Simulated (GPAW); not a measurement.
# CdS (Greenockite): what the settings do to the optical spectrum

How far do the settings move the optical read-outs of CdS (Greenockite)? The cell comes from an older database entry, whose edges can differ from later determinations, mostly by under a per cent.

Program: GPAW 26.7.0. Level of theory: DFT, PBE, plane-wave PAW (GPAW data sets), scalar-relativistic, RPA, optical limit. Results are calculated unless marked as measured.

The database entry behind the starting cell differs from later determinations by our own check (about 0.35 % long), so it need not match the best structure at ambient conditions.

**1. Set-up**

Symmetry: P6_3mc, No. 186, hexagonal system. Conventional cell: a = 4.150 Å, b = 4.150 Å, c = 6.737 Å, α = 90.00°, β = 90.00°, γ = 120.00°. Nearest to Cd lie 4 S at 2.53 to 2.54 Å. Nearest to S lie 4 Cd at 2.53 to 2.54 Å. Farther neighbours and most contacts between anions are not listed.

Structure file:

```cif
data_structure
_symmetry_space_group_name_H-M 'P6_3mc'
_symmetry_Int_Tables_number 186
_cell_length_a 4.1500
_cell_length_b 4.1500
_cell_length_c 6.7370
_cell_angle_alpha 90.000
_cell_angle_beta 90.000
_cell_angle_gamma 120.000
_cell_volume 100.48
loop_
_atom_site_label
_atom_site_type_symbol
_atom_site_symmetry_multiplicity
_atom_site_Wyckoff_symbol
_atom_site_fract_x
_atom_site_fract_y
_atom_site_fract_z
_atom_site_occupancy
Cd1 Cd 2 b 0.66667 0.33333 0.50000 1
S1 S 2 b 0.66667 0.33333 0.87500 1
```

**2. Dielectric function, RPA**

Local fields let the induced charge screen the field inside the cell, which as a rule lowers ε, most along directions where the density is uneven.

Input file df.py:

```python
from gpaw.response.df import DielectricFunction

df = DielectricFunction('full.gpw', frequencies={'type': 'nonlinear', 'domega0': 0.03, 'omega2': 8},
                        ecut=50,
                        eta=0.15,
                        nbands=64,
                        txt='df.txt')
for direction in ['x', 'z']:
    df.get_dielectric_function(xc='RPA', direction=direction, filename=f'df_{direction}.csv')
```

Command:

```bash
OMP_NUM_THREADS=1 python df.py
```

Numbers of over 12 decimals in the logs are rounded to 6 here.

The log of the run:

```text
Using integrator: PointIntegrator
NonLinearFrequencyDescriptor(from 0.000 to 44.193 eV, 449 points)
Nonperiodic BCs:  [False False False]
Using integrator: PointIntegrator
NonLinearFrequencyDescriptor(from 0.000 to 44.193 eV, 449 points)
Nonperiodic BCs:  [False False False]

Calculating chi0 body with:
    Ground state adapter containing:
    Number of spins: 1
    Number of kpoints: 405
    Number of irreducible kpoints: 50
    Number of completely occupied states: 18
    Number of partially occupied states: 18

    Linear response parametrization:
    q_c: [0.0, 0.0, 0.0]
[...]
Calculating chi0 optical extensions with:
    Ground state adapter containing:
    Number of spins: 1
    Number of kpoints: 405
    Number of irreducible kpoints: 50
    Number of completely occupied states: 18
    Number of partially occupied states: 18

    Linear response parametrization:
    Number of frequency points: 449
    Planewave cutoff: 50.0
    Number of bands: 64
    Number of planewaves: 97
    Broadening (eta): 0.15
Integrating chi0 head and wings.

Symmetries of q_c:
    Direct symmetries (Uq -> q): 6
    Indirect symmetries (TUq -> q): 6
In total 12 allowed symmetries.

50 groups of equivalent kpoints. 87.654321% reduction.

Integral kind: spectral function wings
```

Run time: 41 s. Hardware: 1 thread of Arm Neoverse V1, shared host; peak memory 0.44 GiB.

Numbers from this step:

- electronic dielectric constant ε∞, mean over x, y and z (by symmetry where fewer were run): 5.801
- main peak of Im epsilon, first axis: 4.144 eV

The Im ε has structure finer than the step of the table below, so its rows give means over 0.5 eV, whole bins alone (the curve runs from 0 to 14.0 eV). Peaks (eV: height): E ∥ x 1.95: 2.19, 3.38: 3.52, 4.16: 5.95, 5.12: 5.86, 5.66: 5.28, 6.55: 5.36, 7.91: 5.26; E ∥ z 1.99: 2.78, 3.26: 3.15, 4.65: 8.50, 6.87: 5.68, 8.03: 5.88.

Values under the direct gap are tails of Lorentzian lines. The Im ε by photon energy; means over each step:

| photon energy (eV) | E ∥ x | E ∥ z |
| --- | --- | --- |
| 0.5 | 0.103 | 0.0974 |
| 1.0 | 0.770 | 0.702 |
| 1.5 | 0.760 | 0.855 |
| 2.0 | 1.58 | 1.88 |
| 2.5 | 1.79 | 1.54 |
| 3.0 | 2.05 | 2.30 |
| 3.5 | 2.99 | 2.54 |
| 4.0 | 4.63 | 4.09 |
| 4.5 | 5.00 | 6.74 |
| 5.0 | 5.64 | 6.64 |
| 5.5 | 4.76 | 4.50 |
| 6.0 | 4.46 | 4.16 |
| 6.5 | 5.27 | 4.48 |
| 7.0 | 4.62 | 5.22 |
| 7.5 | 4.39 | 4.09 |
| 8.0 | 4.95 | 5.39 |
| 8.5 | 3.69 | 3.77 |
| 9.0 | 2.84 | 2.78 |
| 9.5 | 2.30 | 2.13 |
| 10.0 | 2.08 | 2.04 |
| 10.5 | 1.59 | 1.78 |
| 11.0 | 1.59 | 1.55 |
| 11.5 | 1.47 | 1.39 |
| 12.0 | 1.19 | 1.00 |
| 12.5 | 1.08 | 1.01 |
| 13.0 | 0.954 | 0.988 |
| 13.5 | 0.825 | 0.862 |

**3. Scissors of 0.4 eV**

A scissors shift moves all empty bands up rigidly, as a cheap stand-in for the quasiparticle correction.

df.py, as its differences from that of step 2:

```diff
@@ -6,2 +6,3 @@
                         nbands=64,
+                        eshift=0.4,
                         txt='df.txt')
```

Command:

```bash
OMP_NUM_THREADS=1 python df.py
```

The log of the run:

```text
Using integrator: PointIntegrator
NonLinearFrequencyDescriptor(from 0.000 to 44.193 eV, 449 points)
Nonperiodic BCs:  [False False False]
Using integrator: PointIntegrator
NonLinearFrequencyDescriptor(from 0.000 to 44.193 eV, 449 points)
Nonperiodic BCs:  [False False False]

Calculating chi0 body with:
    Ground state adapter containing:
    Number of spins: 1
    Number of kpoints: 405
    Number of irreducible kpoints: 50
    Number of completely occupied states: 18
    Number of partially occupied states: 18

    Linear response parametrization:
    q_c: [0.0, 0.0, 0.0]
[...]
Calculating chi0 optical extensions with:
    Ground state adapter containing:
    Number of spins: 1
    Number of kpoints: 405
    Number of irreducible kpoints: 50
    Number of completely occupied states: 18
    Number of partially occupied states: 18

    Linear response parametrization:
    Number of frequency points: 449
    Planewave cutoff: 50.0
    Number of bands: 64
    Number of planewaves: 97
    Broadening (eta): 0.15
Integrating chi0 head and wings.

Symmetries of q_c:
    Direct symmetries (Uq -> q): 6
    Indirect symmetries (TUq -> q): 6
In total 12 allowed symmetries.

50 groups of equivalent kpoints. 87.654321% reduction.

Integral kind: spectral function wings
```

Run time: 41 s. Hardware: 1 thread; peak memory 0.44 GiB.

Read-outs, printed or worked out from the files:

```
electronic dielectric constant ε∞, mean over x, y and z (by symmetry where fewer were run) : 5.388
main peak of Im epsilon, first axis                                                        : 4.544 eV
```

The Im ε, E ∥ x has structure finer than the step of the table below, so its rows give means over 0.25 eV, whole bins alone (the curve runs from 0 to 14.0 eV). Peaks (eV: height): base run 1.949: 2.19, 3.385: 3.52, 4.156: 5.95, 5.125: 5.86, 5.665: 5.28, 6.548: 5.36, 7.907: 5.26; scissors of 0.4 eV 2.318: 2.22, 3.807: 3.50, 4.561: 5.95, 5.515: 5.87, 6.021: 5.29, 6.930: 5.37, 8.330: 5.28.

The runs together, line E ∥ x. Table of Im ε, E ∥ x by photon energy; means over each step:

| photon energy (eV) | base run | scissors of 0.4 eV |
| --- | --- | --- |
| 0.25 | 0.0398 | 0.0217 |
| 0.50 | 0.0955 | 0.0471 |
| 0.75 | 0.217 | 0.0831 |
| 1.00 | 0.718 | 0.150 |
| 1.25 | 1.17 | 0.348 |
| 1.50 | 0.615 | 1.11 |
| 1.75 | 1.19 | 0.878 |
| 2.00 | 1.82 | 0.692 |
| 2.25 | 1.32 | 1.73 |
| 2.50 | 2.05 | 1.45 |
| 2.75 | 1.64 | 1.69 |
| 3.00 | 1.98 | 1.88 |
| 3.25 | 2.90 | 1.76 |
| 3.50 | 3.13 | 2.23 |
| 3.75 | 2.68 | 3.27 |
| 4.00 | 4.94 | 2.76 |
| 4.25 | 5.46 | 3.36 |
| 4.50 | 4.85 | 5.62 |
| 4.75 | 5.26 | 5.13 |
| 5.00 | 5.76 | 4.92 |
| 5.25 | 5.15 | 5.50 |
| 5.50 | 4.63 | 5.80 |
| 5.75 | 4.77 | 4.60 |
| 6.00 | 4.39 | 5.00 |
| 6.25 | 4.86 | 4.45 |
| 6.50 | 5.33 | 4.50 |
| 6.75 | 5.18 | 5.16 |
| 7.00 | 4.52 | 5.35 |
| 7.25 | 4.35 | 4.92 |
| 7.50 | 4.37 | 4.44 |
| 7.75 | 4.72 | 4.34 |
| 8.00 | 5.12 | 4.42 |
| 8.25 | 4.44 | 5.04 |
| 8.50 | 3.62 | 4.91 |
| 8.75 | 3.23 | 4.15 |
| 9.00 | 2.76 | 3.40 |
| 9.25 | 2.61 | 3.09 |
| 9.50 | 2.29 | 2.69 |
| 9.75 | 2.11 | 2.52 |
| 10.00 | 2.10 | 2.17 |
| 10.25 | 1.87 | 2.14 |
| 10.50 | 1.57 | 2.05 |
| 10.75 | 1.51 | 1.74 |
| 11.00 | 1.61 | 1.51 |
| 11.25 | 1.58 | 1.57 |
| 11.50 | 1.48 | 1.61 |
| 11.75 | 1.33 | 1.56 |
| 12.00 | 1.18 | 1.42 |
| 12.25 | 1.11 | 1.28 |
| 12.50 | 1.07 | 1.15 |
| 12.75 | 1.04 | 1.10 |
| 13.00 | 0.953 | 1.07 |
| 13.25 | 0.873 | 1.01 |
| 13.50 | 0.816 | 0.927 |
| 13.75 | 0.837 | 0.848 |

ε∞ goes from 5.80 to 5.39 and the main peak goes from 4.14 to 4.54 eV, at about the same cost.

**4. Scissors of 0.8 eV**

df.py, as its differences from that of step 3:

```diff
@@ -6,3 +6,3 @@
                         nbands=64,
-                        eshift=0.4,
+                        eshift=0.8,
                         txt='df.txt')
```

Command:

```bash
OMP_NUM_THREADS=1 python df.py
```

The log of the run:

```text
Using integrator: PointIntegrator
NonLinearFrequencyDescriptor(from 0.000 to 44.193 eV, 449 points)
Nonperiodic BCs:  [False False False]
Using integrator: PointIntegrator
NonLinearFrequencyDescriptor(from 0.000 to 44.193 eV, 449 points)
Nonperiodic BCs:  [False False False]

Calculating chi0 body with:
    Ground state adapter containing:
    Number of spins: 1
    Number of kpoints: 405
    Number of irreducible kpoints: 50
    Number of completely occupied states: 18
    Number of partially occupied states: 18

    Linear response parametrization:
    q_c: [0.0, 0.0, 0.0]
[...]
Calculating chi0 optical extensions with:
    Ground state adapter containing:
    Number of spins: 1
    Number of kpoints: 405
    Number of irreducible kpoints: 50
    Number of completely occupied states: 18
    Number of partially occupied states: 18

    Linear response parametrization:
    Number of frequency points: 449
    Planewave cutoff: 50.0
    Number of bands: 64
    Number of planewaves: 97
    Broadening (eta): 0.15
Integrating chi0 head and wings.

Symmetries of q_c:
    Direct symmetries (Uq -> q): 6
    Indirect symmetries (TUq -> q): 6
In total 12 allowed symmetries.

50 groups of equivalent kpoints. 87.654321% reduction.

Integral kind: spectral function wings
```

It took 41 s on 1 thread; peak memory 0.44 GiB.

This step gave:

| Quantity | Value |
| --- | --- |
| electronic dielectric constant ε∞, mean over x, y and z (by symmetry where fewer were run) | 5.061 |
| main peak of Im epsilon, first axis | 4.942 eV |

The Im ε, E ∥ x has structure finer than the step of the table below, so its rows give means over 0.25 eV, whole bins alone (the curve runs from 0 to 14.0 eV). Peaks (eV: height): base run 1.949: 2.19, 3.385: 3.52, 4.156: 5.95, 5.125: 5.86, 5.665: 5.28, 6.548: 5.36, 7.907: 5.26; scissors of 0.8 eV 2.741: 2.22, 4.200: 3.52, 4.934: 5.99, 5.918: 5.88, 6.441: 5.32, 7.323: 5.38, 8.704: 5.28.

The runs together, line E ∥ x. Table of Im ε, E ∥ x by photon energy; means over each step:

| photon energy (eV) | base run | scissors of 0.8 eV |
| --- | --- | --- |
| 0.25 | 0.0398 | 0.0140 |
| 0.50 | 0.0955 | 0.0294 |
| 0.75 | 0.217 | 0.0480 |
| 1.00 | 0.718 | 0.0737 |
| 1.25 | 1.17 | 0.116 |
| 1.50 | 0.615 | 0.210 |
| 1.75 | 1.19 | 0.573 |
| 2.00 | 1.82 | 1.26 |
| 2.25 | 1.32 | 0.670 |
| 2.50 | 2.05 | 0.969 |
| 2.75 | 1.64 | 1.93 |
| 3.00 | 1.98 | 1.28 |
| 3.25 | 2.90 | 2.02 |
| 3.50 | 3.13 | 1.67 |
| 3.75 | 2.68 | 1.92 |
| 4.00 | 4.94 | 2.66 |
| 4.25 | 5.46 | 3.28 |
| 4.50 | 4.85 | 2.60 |
| 4.75 | 5.26 | 4.44 |
| 5.00 | 5.76 | 5.64 |
| 5.25 | 5.15 | 4.92 |
| 5.50 | 4.63 | 5.16 |
| 5.75 | 4.77 | 5.70 |
| 6.00 | 4.39 | 5.47 |
| 6.25 | 4.86 | 4.50 |
| 6.50 | 5.33 | 4.95 |
| 6.75 | 5.18 | 4.39 |
| 7.00 | 4.52 | 4.72 |
| 7.25 | 4.35 | 5.32 |
| 7.50 | 4.37 | 5.28 |
| 7.75 | 4.72 | 4.64 |
| 8.00 | 5.12 | 4.40 |
| 8.25 | 4.44 | 4.38 |
| 8.50 | 3.62 | 4.59 |
| 8.75 | 3.23 | 5.19 |
| 9.00 | 2.76 | 4.63 |
| 9.25 | 2.61 | 3.83 |
| 9.50 | 2.29 | 3.30 |
| 9.75 | 2.11 | 2.88 |
| 10.00 | 2.10 | 2.67 |
| 10.25 | 1.87 | 2.39 |
| 10.50 | 1.57 | 2.13 |
| 10.75 | 1.51 | 2.14 |
| 11.00 | 1.61 | 1.96 |
| 11.25 | 1.58 | 1.63 |
| 11.50 | 1.48 | 1.50 |
| 11.75 | 1.33 | 1.62 |
| 12.00 | 1.18 | 1.60 |
| 12.25 | 1.11 | 1.52 |
| 12.50 | 1.07 | 1.37 |
| 12.75 | 1.04 | 1.22 |
| 13.00 | 0.953 | 1.13 |
| 13.25 | 0.873 | 1.09 |
| 13.50 | 0.816 | 1.06 |
| 13.75 | 0.837 | 0.978 |

ε∞ goes from 5.80 to 5.06 and the main peak goes from 4.14 to 4.94 eV, at about the same cost.

**5. Scissors of 1.2 eV**

df.py, as its differences from that of step 4:

```diff
@@ -6,3 +6,3 @@
                         nbands=64,
-                        eshift=0.8,
+                        eshift=1.2,
                         txt='df.txt')
```

Command:

```bash
OMP_NUM_THREADS=1 python df.py
```

The log of the run:

```text
Using integrator: PointIntegrator
NonLinearFrequencyDescriptor(from 0.000 to 44.193 eV, 449 points)
Nonperiodic BCs:  [False False False]
Using integrator: PointIntegrator
NonLinearFrequencyDescriptor(from 0.000 to 44.193 eV, 449 points)
Nonperiodic BCs:  [False False False]

Calculating chi0 body with:
    Ground state adapter containing:
    Number of spins: 1
    Number of kpoints: 405
    Number of irreducible kpoints: 50
    Number of completely occupied states: 18
    Number of partially occupied states: 18

    Linear response parametrization:
    q_c: [0.0, 0.0, 0.0]
[...]
Calculating chi0 optical extensions with:
    Ground state adapter containing:
    Number of spins: 1
    Number of kpoints: 405
    Number of irreducible kpoints: 50
    Number of completely occupied states: 18
    Number of partially occupied states: 18

    Linear response parametrization:
    Number of frequency points: 449
    Planewave cutoff: 50.0
    Number of bands: 64
    Number of planewaves: 97
    Broadening (eta): 0.15
Integrating chi0 head and wings.

Symmetries of q_c:
    Direct symmetries (Uq -> q): 6
    Indirect symmetries (TUq -> q): 6
In total 12 allowed symmetries.

50 groups of equivalent kpoints. 87.654321% reduction.

Integral kind: spectral function wings
```

The job ended after 41 s (1 thread; peak memory 0.45 GiB).

Read-outs, printed or worked out from the files:

```
electronic dielectric constant ε∞, mean over x, y and z (by symmetry where fewer were run) : 4.794
main peak of Im epsilon, first axis                                                        : 5.343 eV
```

The Im ε, E ∥ x has structure finer than the step of the table below, so its rows give means over 0.5 eV, whole bins alone (the curve runs from 0 to 14.0 eV). Peaks (eV: height): base run 1.95: 2.19, 3.38: 3.52, 4.16: 5.95, 5.12: 5.86, 5.66: 5.28, 6.55: 5.36, 7.91: 5.26; scissors of 1.2 eV 3.14: 2.22, 4.61: 3.51, 5.37: 5.95, 6.33: 5.89, 6.82: 5.30, 7.73: 5.38, 9.15: 5.29.

The runs together, line E ∥ x. Im ε, E ∥ x against photon energy; means over each step:

| photon energy (eV) | base run | scissors of 1.2 eV |
| --- | --- | --- |
| 0.5 | 0.103 | 0.0207 |
| 1.0 | 0.770 | 0.0476 |
| 1.5 | 0.760 | 0.0985 |
| 2.0 | 1.58 | 0.358 |
| 2.5 | 1.79 | 0.985 |
| 3.0 | 2.05 | 1.41 |
| 3.5 | 2.99 | 1.63 |
| 4.0 | 4.63 | 1.80 |
| 4.5 | 5.00 | 2.94 |
| 5.0 | 5.64 | 3.39 |
| 5.5 | 4.76 | 5.32 |
| 6.0 | 4.46 | 5.38 |
| 6.5 | 5.27 | 5.04 |
| 7.0 | 4.62 | 4.70 |
| 7.5 | 4.39 | 4.98 |
| 8.0 | 4.95 | 5.01 |
| 8.5 | 3.69 | 4.40 |
| 9.0 | 2.84 | 4.87 |
| 9.5 | 2.30 | 4.33 |
| 10.0 | 2.08 | 3.14 |
| 10.5 | 1.59 | 2.56 |
| 11.0 | 1.59 | 2.15 |
| 11.5 | 1.47 | 1.83 |
| 12.0 | 1.19 | 1.56 |
| 12.5 | 1.08 | 1.58 |
| 13.0 | 0.954 | 1.32 |
| 13.5 | 0.825 | 1.12 |

ε∞ goes from 5.80 to 4.79 and the main peak goes from 4.14 to 5.34 eV, at about the same cost.

**6. Scissors of 1.6 eV**

The gap is opened by hand; the transitions move up and the static response falls.

df.py, as its differences from that of step 5:

```diff
@@ -6,3 +6,3 @@
                         nbands=64,
-                        eshift=1.2,
+                        eshift=1.6,
                         txt='df.txt')
```

Command:

```bash
OMP_NUM_THREADS=1 python df.py
```

The log of the run:

```text
Using integrator: PointIntegrator
NonLinearFrequencyDescriptor(from 0.000 to 44.193 eV, 449 points)
Nonperiodic BCs:  [False False False]
Using integrator: PointIntegrator
NonLinearFrequencyDescriptor(from 0.000 to 44.193 eV, 449 points)
Nonperiodic BCs:  [False False False]

Calculating chi0 body with:
    Ground state adapter containing:
    Number of spins: 1
    Number of kpoints: 405
    Number of irreducible kpoints: 50
    Number of completely occupied states: 18
    Number of partially occupied states: 18

    Linear response parametrization:
    q_c: [0.0, 0.0, 0.0]
[...]
Calculating chi0 optical extensions with:
    Ground state adapter containing:
    Number of spins: 1
    Number of kpoints: 405
    Number of irreducible kpoints: 50
    Number of completely occupied states: 18
    Number of partially occupied states: 18

    Linear response parametrization:
    Number of frequency points: 449
    Planewave cutoff: 50.0
    Number of bands: 64
    Number of planewaves: 97
    Broadening (eta): 0.15
Integrating chi0 head and wings.

Symmetries of q_c:
    Direct symmetries (Uq -> q): 6
    Indirect symmetries (TUq -> q): 6
In total 12 allowed symmetries.

50 groups of equivalent kpoints. 87.654321% reduction.

Integral kind: spectral function wings
```

Elapsed: 42 s, on 1 thread; peak memory 0.44 GiB.

Numbers from this step:

| Property | Result |
| --- | --- |
| electronic dielectric constant ε∞, mean over x, y and z (by symmetry where fewer were run) | 4.566 |
| main peak of Im epsilon, first axis | 5.744 eV |

(Continued in part 2 of 2.)

[Machine, clock and banner lines and Python warnings are left out of the logs.]

[Logs are printed without paths, hosts, clocks, repeated set-up lines and the standing remarks that a program may print on its own settings, such as how far it seeks lower states.]

[Hosts, paths, dates, database ids (printed as entryN), source tags and the programs' standing remarks are cut or masked in the printed files.]
